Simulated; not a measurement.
# GaSb (F-43m): energy less the reference against strain, fitted and tested on a withheld row

The database entry behind the starting cell differs from later determinations by our own check (about 0.4 % long), so it need not match the best structure at ambient conditions.

System: GaSb (F-43m), 1 Ga and 1 Sb in the cell. From the study “GaSb (F-43m) under biaxial strain in the (111) plane”.

Method: DFT r2SCAN, scalar-relativistic, plane waves, PAW; PAW set soft_1. Settings shared by all rows: cutoff 500 eV, Gaussian occupations, smearing width 0.02 eV. Spin-orbit coupling is left out, which can matter for the heavy elements here. The PAW files were made for PBE; the program adapts parts of them to the functional of the run, but their partial waves stay those of PBE, an approximation that was not tested in this session. Only the zone centre was solved, so an instability at another wavevector cannot show here. The k mesh is shifted off Γ, so the gap on the mesh misses a band edge that lies there. The shift also lowers the symmetry that the program can use, which splits degenerate modes slightly; labels are left out.

Stress is positive in compression; energies are extrapolated to zero smearing, and E0 is that at rest; the edges not held and the atoms are relaxed in each cell; all runs use 12×12×12 k points and Gaussian smearing of 0.02 eV.

The table, with one value held back:

| strain (%) | energy less the reference (meV/atom) |
| --- | --- |
| -4 | 39.49 |
| -3 | 21.71 |
| -2 | 9.43 |
| -1 | ? |
| 0 | 0.00 |
| 1 | 2.20 |
| 2 | 8.56 |
| 3 | 18.75 |
| 4 | 32.46 |

What energy less the reference should the row at strain = -1 % hold? Fit a suitable law to the other rows.

**Law.** Counted from rest, the energy starts with the square of the strain, and a cubic term holds the first anharmonic part. In symbols, E = c2 x² + c3 x³, x in %, with energy less the reference in meV/atom.

**Fit.** Least squares on 7 rows gives c2 = 2.2483 and c3 = -0.054898.

| strain (%) | computed | fit | computed − fit |
| --- | --- | --- | --- |
| -4 | 39.49 | 39.486 | 0.004 |
| -3 | 21.71 | 21.717 | -0.007 |
| -2 | 9.43 | 9.432 | -0.002 |
| 1 | 2.20 | 2.193 | 0.007 |
| 2 | 8.56 | 8.554 | 0.006 |
| 3 | 18.75 | 18.752 | -0.002 |
| 4 | 32.46 | 32.459 | 0.001 |

The cubic term is negative, so stretching costs less than compression of the same size.

**Prediction.** At strain = -1 % the law predicts 2.303 meV/atom. The computed value is 2.30 meV/atom, within one unit of its last digit of the prediction. The row lies between fitted rows, so this is an interpolation. The miss is of the size of the rounding of the printed values.

Measured cost of this study's runs, whether or not they are used above (r2SCAN, GaSb, 2 atoms, cutoff 500 eV), all on 4 threads of AMD EPYC 9B45 (Zen 5), shared host:

| run | k-mesh | runs | wall time |
| --- | --- | --- | --- |
| cell relaxation | 10×10×10 | 1 | 4 s |
| cell relaxation | 12×12×12 | 9 | 10 to 23 s each |
| DFPT phonons | 12×12×12 | 9 | 40 to 52 s each |

[Hosts, paths, dates, database ids (printed as entryN), source tags and the programs' standing remarks are cut or masked in the printed files.]
